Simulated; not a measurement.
Below: the Im polarisability per area against photon energy of VBrClO (model structure).

Method: DFT, PBE+U, plane-wave PAW, default files, scalar-relativistic, independent-particle optical response without local fields. Run with response mesh 14×14×1, line width 0.05 eV, cutoff 420 eV, Gaussian occupations, smearing width 0.02 eV, geometry relaxed, collinear spin, starting moments 0 2 0 0 μB. The run is spin-polarised, with a total moment of 1.00 μB a cell (absolute 1.58). Values taken over the cell's volume include its vacuum. The program's warnings: optics gap not shown off mesh. Excitons and phonon-assisted transitions are missing, and so are local fields.

The Im polarisability per area has structure finer than the step of the table below, so its rows give means over 0.25 eV, whole bins alone (the curve runs from 0 to 10 eV). Peaks (eV: height): E ∥ x 0.800: 2.22, 3.900: 7.19, 4.400: 5.34, 5.500: 2.99; E ∥ y 1.500: 13.1, 2.850: 6.23, 5.200: 3.10.

Im polarisability per area against photon energy; means over each step:

| photon energy (eV) | E ∥ x (Å) | E ∥ y (Å) |
| --- | --- | --- |
| 0.25 | 9.5e-6 | 0 |
| 0.50 | 0.763 | 0.0227 |
| 0.75 | 1.94 | 0.503 |
| 1.00 | 1.45 | 3.04 |
| 1.25 | 0.777 | 7.83 |
| 1.50 | 0.643 | 11.7 |
| 1.75 | 0.824 | 6.44 |
| 2.00 | 0.924 | 4.16 |
| 2.25 | 0.725 | 2.88 |
| 2.50 | 0.491 | 2.94 |
| 2.75 | 0.939 | 4.32 |
| 3.00 | 1.49 | 5.41 |
| 3.25 | 2.27 | 2.97 |
| 3.50 | 2.26 | 2.22 |
| 3.75 | 4.01 | 1.55 |
| 4.00 | 5.91 | 1.05 |
| 4.25 | 3.71 | 1.07 |
| 4.50 | 4.24 | 0.901 |
| 4.75 | 2.33 | 1.36 |
| 5.00 | 1.67 | 1.58 |
| 5.25 | 2.10 | 2.38 |
| 5.50 | 2.70 | 1.90 |
| 5.75 | 2.03 | 1.63 |
| 6.00 | 2.06 | 1.29 |
| 6.25 | 1.64 | 1.73 |
| 6.50 | 1.11 | 1.33 |
| 6.75 | 1.22 | 0.888 |
| 7.00 | 1.04 | 0.646 |
| 7.25 | 0.642 | 0.527 |
| 7.50 | 0.729 | 0.549 |
| 7.75 | 0.476 | 0.485 |
| 8.00 | 0.351 | 0.415 |
| 8.25 | 0.251 | 0.489 |
| 8.50 | 0.583 | 0.541 |
| 8.75 | 1.03 | 0.563 |
| 9.00 | 0.776 | 0.575 |
| 9.25 | 0.661 | 0.690 |
| 9.50 | 0.978 | 0.954 |
| 9.75 | 1.28 | 1.16 |

What are the main numbers here, and why do they look so?

Light drives vertical transitions, so the absorption sets in only above the least direct gap, 0.53 eV, apart from the broadening. Distinct peaks of the Im polarisability per area (E ∥ x) stand at 0.80, 3.90, 4.40 and 5.50 eV; the one at 3.9 eV is strongest. It passes 3 % of its top at 0.5 eV.

Run time: 63 s on 4 threads of AMD EPYC 9R45 (Zen 5), shared host (SCF and optical response, PBE+U, spin-polarised, VBrClO, 4 atoms, k-mesh 7×7×1, cutoff 420 eV, dense mesh 14×14×1).

[Hosts, paths, dates, database ids (printed as entryN), source tags and the programs' standing remarks are cut or masked in the printed files.]
